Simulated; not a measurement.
# The vacancy V_K in KCl (Fm-3m) at charge −1, part 2 of 2

Aim: the structure, spin and electronic states of V_K in KCl (Fm-3m) with charge −1. The model is a cell of 54 host atoms with 1 K taken out.

Plane-wave PAW DFT, PBEsol; relaxation and single points of a defect supercell at fixed charge in a uniform background.

So far: Starting point; Relaxing the atoms, PBEsol.

**3. Single point**

Level of this step: plane-wave PAW DFT, PBEsol; single point of a charged defect supercell on the structure relaxed with PBEsol.

Defect states can disperse in a cell of this size, so the energy is taken again at a 2×2×2 shifted mesh, on the relaxed structure. This run also reports how far each state near the gap is spread.

The sampling is now a 2×2×2 shifted mesh.

Input file qm1.point/input.yaml:

```yaml
crystal:
  checkpoint: "../qm1.relax.run"
  host: checkpoint
total_charge: -1
basis:
  ecutwfc: 420
  xc_grid: 2
hamiltonian:
  xc: pbesol
kpoints:
  mp_grid: { grid: [2, 2, 2], shift: [0.5, 0.5, 0.5] }
scf:
  occupations: { method: fermi_dirac, width: 0.01 }
  max_iter: 80
output:
  forces: true
  eigenvalues: true
  charged_corrections:
    epsilon: 2.38
    static_epsilon: 5.25
    defect_position: [0.666667, 0.666667, 0.333333]
  eigenstates: { localisation: true }
  populations: true
  band_densities: [{ bands: [v1, v1] }, { bands: [c1, c1] }]
  write_density: true
  write_potential: true
  volumetric_format: npy
checkpoint:
  read: "../qm1.relax.run"
  write: "../qm1.point.run"
  compress: false
  write_wavefunctions: false
  write_every: 100000
```

Run with:

```sh
$ dft run input.yaml --threads 4 --pin off --max-ram 14131MiB --backend cpu --events-out ev --progress --plain --runs-dir out
```

Numbers of over 12 decimals in the logs are rounded to 6 here.

The log of the run:

```text
[...]
crystal.checkpoint: the structure is that of <dir>, a `relax` run, at its step 3: its result, under pbesol at a charge of -1 e; 53 atoms read, 0 with a starting moment; crystal.structure_sha256 for this input is
[...]
Crystal: 53 atoms, lattice volume = 1642.389 Å³
Basis set: ecut = 420 eV, 32143 PW (Γ), exchange–correlation on 180×180×180 points (8 copies of the dense FFT grid, shifted against one another)
Bands: 265, of which v1, the nominal top of the filled ones, is band 212 counted from 1 (211 counted from 0)
Symmetry: 1 space group operations
[...]
k-points: 4 of 8 (time reversal used)
[...]
Stability of the state it starts from, as read at its close in the unpolarized treatment: not read negative (Ritz values of 1 − χ₀K, real part plus size of imaginary part, from 0.99 to 1.8, by its mixing steps under no symmetry)
[...]
iter 1 solved again at ethr=3.02e-8 eV; its pass at ethr=3.10e-3 eV (dr2=1.28e-4 eV) is discarded
[...]
SCF iter   4: F=-68157.820517 eV  HF=-68157.820517 eV  |F-HF|=8.23e-8  |Δ(HF+E_count)|=   2.32e-6  Δρ=1.17e-6  dr2=3.18e-8  ethr=2.36e-11  ⟨swp⟩=22.2  Hψ=8895  notcnv=0
SCF 1 converged in 4 iterations: F = -68157.820517 eV  dr2 = 3.18e-8
[...]
SCF converged after 4 iterations
Free energy (F): -68157.820517 eV
[...]
Internal energy: -68157.820517 eV  (E = F + TS)
E sigma→0 (E₀):  -68157.820517 eV
Fermi energy:    3.483156 eV
[...]
--- Forces (eV/Å), atoms counted from 1 ---
  atom   1  K     -0.00026017     0.00011472    -0.00257576
  atom   2  Cl     0.00071095    -0.00154657    -0.00229007
  [... 10 atoms left out ...]
  atom  13  K      0.00039805     0.00051445     0.00244225
  [... 14 atoms left out ...]
  atom  28  Cl     0.00095875     0.00002997     0.00175091
  [... 3 atoms left out ...]
  atom  32  Cl    -0.00080952     0.00221188     0.00229183
  atom  33  K      0.00208704    -0.00040292    -0.00166938
  atom  34  Cl    -0.00060746     0.00171844     0.00280829
  [... 2 atoms left out ...]
  atom  37  K     -0.00040601    -0.00035203    -0.00100705
  [... 6 atoms left out ...]
  atom  44  Cl    -0.00070884     0.00044122    -0.00081902
  [... 1 atom left out ...]
  atom  46  Cl    -0.00321936    -0.00205658     0.00174496
  [... 2 atoms left out ...]
  atom  49  K     -0.00067562     0.00151534    -0.00021599
  atom  50  Cl    -0.00198424     0.00035031     0.00109788
  [... 3 atoms left out ...]
  max |Σ_I F_I| component: 4.30e-6 eV/Å
--- Charged-cell corrections in eV (Makov–Payne, q = -1.000 e, ε = 2.380 of the electrons, 5.250 with the ions) ---
[...]
E_corr1          = +0.740558  (monopole, q²α_M/2εL)
  F Makov-Payne    = n/a  (the rows are of the electrons' constant alone; dft place-levels tells what screens the charge)
[...]
--- Band table (eV) ---
[...]
[... further k-points left out ...]
--- Löwdin populations: 53 sites ---
  site symbol       q [e]
     0      K      8.2475
     1     Cl      7.7037
  [... 10 atoms left out ...]
    12      K      8.2398
  [... 14 atoms left out ...]
    27     Cl      7.7134
  [... 3 atoms left out ...]
    31     Cl      7.7134
    32      K      8.2398
    33     Cl      7.7134
  [... 2 atoms left out ...]
    36      K      8.2398
  [... 6 atoms left out ...]
    43     Cl      7.7134
  [... 1 atom left out ...]
    45     Cl      7.7135
  [... 2 atoms left out ...]
    48      K      8.2398
    49     Cl      7.7135
  [... 3 atoms left out ...]
  spilling = 0.003818 (of n_electrons = 424.000000)
--- Band densities, each state counted as filled ---
  window                                       electrons  max residual (eV)  cut levels
  bands: [v1, v1]                               2.000000             3.5e-9           1
  bands: [c1, c1]                               2.000000             2.4e-4           0
```

Elapsed: 2.1 min, on 4 threads of Arm Neoverse V2, shared host; peak memory 7 GiB; 7.8 min of CPU time.

Under PBEsol at a 2×2×2 shifted mesh the largest force component on this structure is 0.00 eV/Å.

States next to the filling edge at the first k-point, on the run's own zero (eigenstates.tsv). The participation number counts the atoms that a state is spread over, of 53; bands count from 0.

```csv
spin,band,energy (eV),occupation,participation,largest share on,share
both,206,0.705,2.00,12.0,Cl34,0.12
both,207,0.815,2.00,9.4,Cl46,0.13
both,208,0.853,2.00,7.8,Cl46,0.22
both,209,0.854,2.00,7.7,Cl44,0.18
both,210,0.892,2.00,6.1,Cl32,0.27
both,211,0.893,2.00,6.1,Cl34,0.22
both,212,6.059,0.00,52.6,K27,0.02
both,213,7.156,0.00,52.0,K25,0.02
both,214,7.430,0.00,50.2,K27,0.03
both,215,7.430,0.00,50.2,K41,0.03
both,216,7.437,0.00,48.7,K5,0.03
```

Under PBEsol at the first k-point of a 2×2×2 shifted mesh, the highest filled state is spread over 6 of 53 atoms, and the lowest empty one, 5.17 eV above it, is spread over 53 of 53 atoms.

Valence electrons by atom (Löwdin), nearest atoms first, with the excess over far atoms of the same element, which can also hold differences between inequivalent host sites (the log counts sites from 0):

```csv
atom,distance from the centre (Å),electrons,excess
Cl44,3.29,7.713,0.010
Cl32,3.29,7.713,0.010
Cl50,3.29,7.713,0.010
Cl28,3.30,7.713,0.010
Cl34,3.30,7.713,0.010
Cl46,3.30,7.713,0.010
K49,4.33,8.240,-0.006
K13,4.33,8.240,-0.006
```

Smooth density of the highest filled band in the ac plane at fractional y = 0.667, through the centre, with atoms of K within 0.45 Å of it.

Ten steps, logarithmic in the rise over the least value, from '0' (0.01 × 1e-4 Å⁻³) to '9' (9.82 × 1e-4 Å⁻³), each cell a mean:
```
4532222210000000011221245532100110012
1333222211000000001222223431001111000
1222111111110000000122211222100011000
1222100012221000000112110012211000000
1222110112221000000011211011211000000
0011122222321000111000222212221000000
0000122223442000111100145432222100000
0000112211343320011111235531111110000
0000000000023442244544334431000000000
0000000000011234567887654332000000000
0000000011101245668999976654310010000
1110000001111467777899987788753000000
1222111100101468998778877789987410000
1222222110011368999865555679999742000
2222111222223246899875322357898864232
5542100123554434677765200014677765344
4443210112354443577876531013567877534
2111221122221121468999864333578998752
0000012222221000146899986666668999863
1110001111221000003679987788887788864
1111000000011000000146777789998777653
0011000000000000000001345678998765431
2100000000000000000001234345677654333
3210111000000000001100134432233321134
```
Columns run along a (13.2 Å), rows up along c (13.2 Å). Atoms in or near the plane, at fractional coordinates: K at (0.99, 0.01), K at (0.99, 0.33), K at (0.00, 0.67), K at (0.33, 0.00), K at (0.34, 0.33), K at (0.34, 0.66), K at (0.67, 0.01), K at (0.67, 0.66).

Smooth density of the lowest empty band in the ac plane at fractional y = 0.667, through the centre, with atoms of K within 0.45 Å of it.

Ten steps, logarithmic in the rise over the least value, from '0' (0.18 × 1e-3 Å⁻³) to '9' (4.25 × 1e-3 Å⁻³), each cell a mean:
```
9845778877479971677777558982577777647
4336778877764533677777765433577777765
7777788877777767777777777777777777777
8778888888888777778877778777778777777
7887888887777777777777777777777877777
6777788877666777777776666777777777655
6567788774266467777764266457777776267
9846788775599855777775489965777776379
9964777777468870567776458982577777648
4425777777753430566666653440567777765
7767777777776655666666666555677777777
7777788777777766666666666666677777777
7777778777777776666665555666667777777
6777777776555666666555555555666666555
5577777774376456666555555555566664056
9746778775499853666655555555556665279
9845777777568870566655555555556666537
4425777777764432566665555555555666664
6667777777777666677666655555556666666
7777778877777777777766666655666666677
7777777777777777777776666666666666667
6777777776556777777765434566666665445
5467777763476467777764266446667764167
9746777774699955777775389963677775279
```
Columns run along a (13.2 Å), rows up along c (13.2 Å). Atoms in or near the plane, at fractional coordinates: K at (0.99, 0.01), K at (0.99, 0.33), K at (0.00, 0.67), K at (0.33, 0.00), K at (0.34, 0.33), K at (0.34, 0.66), K at (0.67, 0.01), K at (0.67, 0.66).

Valence density in the ac plane at fractional y = 0.667, through the centre, with atoms of K within 0.45 Å of it. It is the smooth field of the valence electrons, not physical close to the nuclei.

Ten even steps from '0' (0.0 e/Å³) to '9' (4.1 e/Å³), each cell a mean:
```
8630000000148851000000026862000000025
1210000000001221000000000121000000000
0000000000000000000000000000000000000
0000000000000000000000000000000000000
0000000000000000000000000000000000000
0000000000000000000000000000000000000
3100000000243100000000243200000000145
9620000000389730000000379840000000159
8841000000148962000000148972000000026
2210000000002331000000001331000000000
0000000000000000000000000000000000000
0000000000000000000000000000000000000
0000000000000000000000000000000000000
0000000000000000000000000000000000000
2000000000254200000000000000000000245
9510000000389841000000000000000000279
8730000000037862000000000000000000026
2210000000001221000000000000000000001
0000000000000000000000000000000000000
0000000000000000000000000000000000000
0000000000000000000000000000000000000
0000000000000000000000010000000000010
3100000001354200000000255310000000256
9510000000499730000000279951000000269
```
Columns run along a (13.2 Å), rows up along c (13.2 Å). Atoms in or near the plane, at fractional coordinates: K at (0.99, 0.01), K at (0.99, 0.33), K at (0.00, 0.67), K at (0.33, 0.00), K at (0.34, 0.33), K at (0.34, 0.66), K at (0.67, 0.01), K at (0.67, 0.66).

**4. One more run at this charge**

A result that moves with a numerical setting isn't converged in it, so settings are changed against the first run's last step.

Input file qm1.try0/input.yaml:

```yaml
crystal:
  lattice:
    - [0.0, 9.36444517, 9.36444517]
    - [9.36444517, 0.0, 9.36444517]
    - [9.36444517, 9.36444517, 0.0]
  atoms:
    - { symbol: K, position: [0.00152422, 0.00151165, -0.00100005] }
    - { symbol: Cl, position: [0.16675351, 0.16674609, 0.1681214] }
[... 6 atom lines left out ...]
    - { symbol: K, position: [-0.0062436, 0.33950794, 0.33394885] }
[... 3 atom lines left out ...]
    - { symbol: K, position: [-0.00640363, 0.66667827, 0.00674801] }
[... 14 atom lines left out ...]
    - { symbol: Cl, position: [0.49073723, 0.49071271, 0.50970967] }
[... 3 atom lines left out ...]
    - { symbol: Cl, position: [0.4905354, 0.84266963, 0.15793063] }
    - { symbol: K, position: [0.33951435, 0.66666, 0.33375872] }
    - { symbol: Cl, position: [0.49054421, 0.8426334, 0.50975283] }
[... 2 atom lines left out ...]
    - { symbol: K, position: [0.66659437, -0.00610286, 0.00665068] }
[... 6 atom lines left out ...]
    - { symbol: Cl, position: [0.84229933, 0.49076817, 0.15813174] }
    - { symbol: K, position: [0.66650623, 0.33917262, 0.33401075] }
    - { symbol: Cl, position: [0.8424167, 0.49081273, 0.51000311] }
[... 2 atom lines left out ...]
    - { symbol: K, position: [0.66642299, 0.66662146, 0.00672164] }
    - { symbol: Cl, position: [0.84237891, 0.8426355, 0.15807944] }
[... 2 atom lines left out ...]
    - { symbol: Cl, position: [0.83371863, 0.83369283, 0.83223711] }
  host:
    repeats: [3, 3, 3]
    atoms:
      - { symbol: K, position: [0.0, 0.0, 0.0] }
      - { symbol: Cl, position: [0.5, 0.5, 0.5] }
total_charge: -1
basis:
  ecutwfc: "29.4 Ry"
  xc_grid: 2
hamiltonian:
  xc: pbesol
kpoints:
  mp_grid: { grid: [1, 1, 1], shift: [0.25, 0.25, 0.25] }
scf:
  occupations: { method: fixed }
  lower_state_search: standard
  max_iter: 80
output:
  forces: true
  eigenvalues: true
  charged_corrections:
    epsilon: 2.38
    static_epsilon: 5.25
    defect_position: [0.666667, 0.666667, 0.333333]
```

The log of the run:

```text
[...]
Warning: basis.ecutwfc = 400.007378 eV is below the records' recommended 420 eV, and the density's cutoff is lower with it unless basis.ecutrho_ratio is high enough to keep the records' density cutoff: compare with a run at a higher cutoff
[...]
Crystal: 53 atoms, lattice volume = 1642.389 Å³
Basis set: ecut = 400.007378 eV, 29939 PW (Γ), exchange–correlation on 180×180×180 points (8 copies of the dense FFT grid, shifted against one another)
Bands: 265, of which v1, the nominal top of the filled ones, is band 212 counted from 1 (211 counted from 0)
Symmetry: 1 space group operations
[...]
k-points: 1
[...]
SCF iter   1: F=—  HF=-68157.990313 eV  |F-HF|=—  |Δ(HF+E_count)|=         —  Δρ=4.95e-3  dr2=5.08e-1  ethr=1.77e-3  ⟨swp⟩=5.0  Hψ=834  notcnv=0  defer=51
[...]
SCF iter   3: F=—  HF=-68157.771553 eV  |F-HF|=—  |Δ(HF+E_count)|=   1.41e-2  Δρ=4.79e-4  dr2=3.95e-3  ethr=1.45e-5  ⟨swp⟩=2.0  Hψ=431  notcnv=0  defer=32
automatic band count: iteration 3 solves 246 bands in place of 265: the levels show a gap, and the empty bands left out lie too high to hold charge; the band table lists the bands solved (type scf.n_extra_bands for more)
SCF iter   4: F=—  HF=-68157.773343 eV  |F-HF|=—  |Δ(HF+E_count)|=   1.79e-3  Δρ=7.09e-5  dr2=1.06e-4  ethr=9.32e-7  ⟨swp⟩=2.0  Hψ=300  notcnv=0  defer=32
[...]
SCF iter   7: F=-68157.774956 eV  HF=-68157.774955 eV  |F-HF|=1.06e-7  |Δ(HF+E_count)|=   1.89e-6  Δρ=2.09e-6  dr2=8.19e-8  ethr=2.36e-11  ⟨swp⟩=15.0  Hψ=1620  notcnv=0
SCF 1 converged in 7 iterations: F = -68157.774956 eV  dr2 = 8.19e-8
[...]
SCF converged after 7 iterations
Free energy (F): -68157.774956 eV
[...]
Internal energy: -68157.774956 eV  (E = F + TS)
E sigma→0 (E₀):  -68157.774956 eV
Fermi energy:    0.895190 eV
[...]
--- Forces (eV/Å), atoms counted from 1 ---
  atom   1  K     -0.00016700     0.00021468    -0.00270658
  atom   2  Cl     0.00085619    -0.00140077    -0.00227418
  [... 10 atoms left out ...]
  atom  13  K      0.00039126     0.00051700     0.00243909
  [... 14 atoms left out ...]
  atom  28  Cl     0.00065204    -0.00027603     0.00065034
  [... 3 atoms left out ...]
  atom  32  Cl    -0.00111192     0.00110683     0.00198304
  atom  33  K      0.00221324    -0.00008611    -0.00134895
  atom  34  Cl     0.00049005     0.00201226     0.00310789
  [... 2 atoms left out ...]
  atom  37  K     -0.00040158    -0.00035352    -0.00100248
  [... 6 atoms left out ...]
  atom  44  Cl    -0.00180820     0.00013925    -0.00112002
  [... 1 atom left out ...]
  atom  46  Cl    -0.00290758    -0.00094802     0.00205613
  [... 2 atoms left out ...]
  atom  49  K     -0.00035512     0.00183247    -0.00008520
  atom  50  Cl    -0.00167674     0.00065440     0.00219750
  [... 3 atoms left out ...]
  max |Σ_I F_I| component: 2.42e-6 eV/Å
[...]
E_corr1          = +0.740558  (monopole, q²α_M/2εL)
[...]
--- Band table (eV) ---
[...]
```

Wall time 23 s (4 threads); peak memory 2.2 GiB; 88 s of CPU time.

The change under test: basis.ecutwfc = "29.4 Ry" (was 420) and scf.lower_state_search = "standard". Keys that steer the run, such as step limits, occupations and the start, can differ too, as the input shows.

The energy moves by 0.001 eV against the sound run on this structure.

From the caveats of place-levels on the PBEsol run of this state at a 2×2×2 shifted mesh, each cut to its opening words:

- charge −1: it parts from the run at its places by a charge that spreads by about 3.5 Å along one vector (1.9 Å or more is wide), by its potential at epsilon 2.38, taken [...]
- charge −1: its alignment with the host at atomic sites is doubtful: the cell is too small to show whether the defect's potential has decayed: take a larger one

**5. Outcome**

* charge: −1
* total moment: none, the run has no spin polarisation
* energy gained in the first finished relaxation of this state as set up: 0.43 eV, from the randomly displaced start
* largest displacement from the ideal sites: 0.17 Å
* atoms nearest to the centre: Cl 3.29, Cl 3.29, Cl 3.29, Cl 3.30, Cl 3.30, Cl 3.30 Å
* highest filled state at the first k-point: spread over 6 of 53 atoms
* lowest empty state at the first k-point: 5.17 eV above it, spread over 53 of 53 atoms

What this shows: At charge −1 the cell relaxes by 0.43 eV from its start (a figure that depends in part on that start) in its first finished relaxation; after the last one (PBEsol) atoms stand up to 0.17 Å from the ideal sites; at the first k-point the highest filled state is spread over 6 of 53 atoms and the lowest empty one lies 5.17 eV above it. place-levels (PBEsol) holds charge −1 at 0 μB, and puts (0/−1) at 0.34 eV above the valence top, with a gap of 5.10 eV. The energy fell by 0.427 eV from the randomly displaced start; against the sites as typed, Cl32 ends farthest off, by 0.17 Å, once the mean shift is taken out. Against a neutral run at the same places, place-levels reads the difference in charge as wide (3.54 Å where it is widest against the cell, wide from 1.87 Å); the carrier so read can be that of either run. Keep in mind: PBEsol makes the gap too small and tends to spread out bound carriers.

[Logs are printed without paths, hosts, clocks, repeated set-up lines and the standing remarks that a program may print on its own settings, such as how far it seeks lower states.]

[Hosts, paths, dates, database ids (printed as entryN), source tags and the programs' standing remarks are cut or masked in the printed files.]

[A defect's name tells the site on which it was built; relaxed atoms can leave that site.]

[For some hosts the program warned that the k-mesh of the response run may be too coarse for force constants and the static dielectric constant; such warnings are not shown here.]
